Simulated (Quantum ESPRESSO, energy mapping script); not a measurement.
# CuF2 monolayer: a spin model with pencil and paper

Given the energies of a few magnetic orders of CuF2 monolayer, solve for the couplings by hand and predict the energy of an order left out.

Program: Quantum ESPRESSO 7.5. Level of theory: PBE with U = 6.9 eV on Cu d, ortho-atomic projectors, strain in the xy plane +0 %; plane waves, U on orthogonalised atomic orbitals unless named otherwise, collinear spin, no spin–orbit coupling. Results are calculated unless marked as measured.

## 1. The structure

The cell holds 3 atoms: 1 Cu and 2 F. Its edges and angles: a = 3.733 Å, b = 3.733 Å, c = 15.000 Å, α = 90.0°, β = 90.0°, γ = 90.0°. It derives from CuF2. one layer cut from the bulk crystal, unrelaxed, 15 A of vacuum. Vacuum lies along c.

The cell comes from a database of computed structures, and need not be the one that the compound takes in experiment.

The potential files are GBRV's for PBE; pw.x takes the functional from them.

## 2. Two of the runs

The parallel order and one order with opposed moments, in one cell and on one mesh:

File pw.in:

```
&control
  calculation = 'scf'
  prefix = 'pw'
  outdir = './tmp/'
  pseudo_dir = './pseudo/'
  verbosity = 'low'
/
&system
  ibrav = 0
  nat = 6
  ntyp = 2
  ecutwfc = 45
  ecutrho = 360
  nbnd = 47
  occupations = 'smearing'
  smearing = 'fd'
  degauss = 0.00367493
  nspin = 2
  starting_magnetization(1) = 0.0526
/
&electrons
  conv_thr = 1.5e-08
  electron_maxstep = 120
  mixing_beta = 0.3
  mixing_mode = 'plain'
/
ATOMIC_SPECIES
  Cu 63.5460 Cu.upf
  F 18.9984 F.upf
CELL_PARAMETERS angstrom
  3.73279800 0.00000000 0.00000000
  0.00000000 7.46559600 0.00000000
  0.00000000 0.00000000 15.00000000
ATOMIC_POSITIONS crystal
  Cu 0.00000000 0.00000000 0.50000000
  Cu 0.00000000 0.50000000 0.50000000
  F 0.50000000 0.00000000 0.50000000
  F 0.50000000 0.50000000 0.50000000
  F 0.00000000 0.25000000 0.50000000
  F 0.00000000 0.75000000 0.50000000
K_POINTS automatic
  7 4 1 0 0 0
HUBBARD {ortho-atomic}
U Cu-3d 6.9
```

The run is started by

```sh
> OMP_NUM_THREADS=1 mpirun -n 4 pw.x -nk 4 -in pw.in > pw.out
```

The log of the run:

```text
Program PWSCF v.7.5 starts
[...]
unit-cell volume          =    2820.8944 (a.u.)^3
     number of atoms/cell      =            6
[...]
number of electrons       =        66.00
     number of Kohn-Sham states=           47
     kinetic-energy cutoff     =      45.0000  Ry
     charge density cutoff     =     360.0000  Ry
     scf convergence threshold =      1.5E-08
[...]
xc contribution           =    -114.97199828 Ry
     ewald contribution        =     574.52304787 Ry
     Hubbard energy            =       0.11167587 Ry
     total magnetization       =     2.00 Bohr mag/cell
     absolute magnetization    =     2.10 Bohr mag/cell
     convergence has been achieved in  12 iterations
=------------------------------------------------------------------------------=
   JOB DONE.
=------------------------------------------------------------------------------=
[key lines of the parts left out:]
!    total energy              =   -1001.84521709 Ry
the Fermi energy is    -3.6218 ev
```

It took 85 s on 4 MPI ranks of Arm Neoverse V2, shared host; peak memory 2.2 GiB; 5.7 min of CPU time.

pw.in, as its differences from that of step 2:

```diff
@@ -10,6 +10,6 @@
   nat = 6
-  ntyp = 2
+  ntyp = 3
   ecutwfc = 45
   ecutrho = 360
-  nbnd = 47
+  nbnd = 46
   occupations = 'smearing'
@@ -19,2 +19,3 @@
   starting_magnetization(1) = 0.0526
+  starting_magnetization(2) = -0.0526
 /
@@ -27,3 +28,4 @@
 ATOMIC_SPECIES
-  Cu 63.5460 Cu.upf
+  Cu1 63.5460 Cu.upf
+  Cu2 63.5460 Cu.upf
   F 18.9984 F.upf
@@ -34,4 +36,4 @@
 ATOMIC_POSITIONS crystal
-  Cu 0.00000000 0.00000000 0.50000000
-  Cu 0.00000000 0.50000000 0.50000000
+  Cu1 0.00000000 0.00000000 0.50000000
+  Cu2 0.00000000 0.50000000 0.50000000
   F 0.50000000 0.00000000 0.50000000
@@ -43,2 +45,3 @@
 HUBBARD {ortho-atomic}
-U Cu-3d 6.9
+U Cu1-3d 6.9
+U Cu2-3d 6.9
```

The log of the run:

```text
[banner, memory and clock lines left out]
Program PWSCF v.7.5 starts
[...]
unit-cell volume          =    2820.8944 (a.u.)^3
     number of atoms/cell      =            6
[...]
number of electrons       =        66.00
     number of Kohn-Sham states=           46
     kinetic-energy cutoff     =      45.0000  Ry
     charge density cutoff     =     360.0000  Ry
[...]
The total energy is F=E-TS. E is the sum of the following terms:
     one-electron contribution =   -2935.76074717 Ry
     hartree contribution      =    1474.23466023 Ry
     xc contribution           =    -114.96918892 Ry
     ewald contribution        =     574.52304787 Ry
     Hubbard energy            =       0.11998140 Ry
     total magnetization       =     0.00 Bohr mag/cell
     absolute magnetization    =     1.99 Bohr mag/cell
     convergence has been achieved in  14 iterations
[key lines of the parts left out:]
!    total energy              =   -1001.85224659 Ry
the Fermi energy is    -3.8358 ev
```

Elapsed: 100 s, on 4 MPI ranks; peak memory 2.3 GiB; 6.6 min of CPU time.

At zero occupation width the energies are -13630.79858 and -13630.89422 eV for 2 Cu atoms, so ΔE = 1000 × (-13630.89422 − (-13630.79858)) / 2 = -47.82 meV a magnetic atom.

## 3. The orders used, and who is opposed

Each order is measured in this way from the parallel run of its own cell. n counts, for a mean magnetic atom, the neighbours of each shell whose moment is opposed.

| order | ΔE (meV) | n at 3.73 Å (of 4) | n at 5.28 Å (of 4) |
| --- | --- | --- | --- |
| compensated +− in cell A | -47.82 | 2 | 4 |
| compensated +− in cell B | -87.63 | 4 | 0 |
| uncompensated ++− in cell C | ? | 2.67 | 1.33 |

Wanted: the couplings, and ΔE of the order “uncompensated ++− in cell C”.

## 4. The equations

With E = −Σ J e·e over ordered pairs of unit vectors, an atom's energy is −Σ J (z − 2n), since each opposed neighbour turns +1 into −1. Against the parallel order, ΔE = 2 Σ n J:

- 4 J₁ + 8 J₂ = -47.82
- 8 J₁ = -87.63

Cramer's rule: the determinant of the left side is D = -64.00; with the column of each J replaced by the energies it is D₁ = 701.0 and D₂ = 32.04. So J₁ = -11.0 meV and J₂ = -0.501 meV.

## 5. The order left out

ΔE = 5.34 × (-11.0) + 2.66 × (-0.501) = -59.82 meV.

## 6. Mean-field temperature

In the lowest order (compensated +− in cell B) a spin feels the field h = 2 J₀ m with J₀ = Σ J (z − 2n) = (-11.0) × (-4) + (-0.501) × (4) = 41.81 meV. For classical unit spins m ≈ h/3k_BT near the transition, so k_BT = 2 J₀/3 and T = 2 × 41.81 / (3 × 0.08617) = 323 K.

## 7. Summary of results

```
J₁, Cu–Cu at 3.73 Å                 : -11.0 meV
J₂, Cu–Cu at 5.28 Å                 : -0.501 meV
ΔE predicted for the withheld order : -59.8 meV
ΔE of the withheld run              : -61.5 meV
mean-field temperature by hand      : 323 K
```

The hand solution predicts -59.82 meV and the withheld run gave -61.48 meV, a miss of 1.66 meV on a scale of 87.6 meV, so these shells carry the energies well. A least-squares fit to all 3 orders gives -11.0 and -0.514 meV. The least-squares couplings give 326 K in mean field. These couplings act within layers or chains, so the value is a scale of energy and no ordering temperature. This set was picked because its moments stay put and its equations are well conditioned; many sets are less well behaved. Shells left out of the hand model add to these values wherever the orders used reverse them, so each J is partly a sum. A fit with one more shell, at 7.47 Å, gives -11, -0.50 and -0.32 meV and 313 K in mean field.

[Logs and program files are shortened in this print: banners, set-up blocks, solver, clock and traceback lines can be left out without a mark of their own.]

[Logs are printed without paths, hosts, clocks, repeated set-up lines and the standing remarks that a program may print on its own settings, such as how far it seeks lower states.]

[Hosts, paths, dates, database ids (printed as entryN), source tags and the programs' standing remarks are cut or masked in the printed files.]

[Where a cell is said to come from a database of computed structures, the database is the Materials Project.]
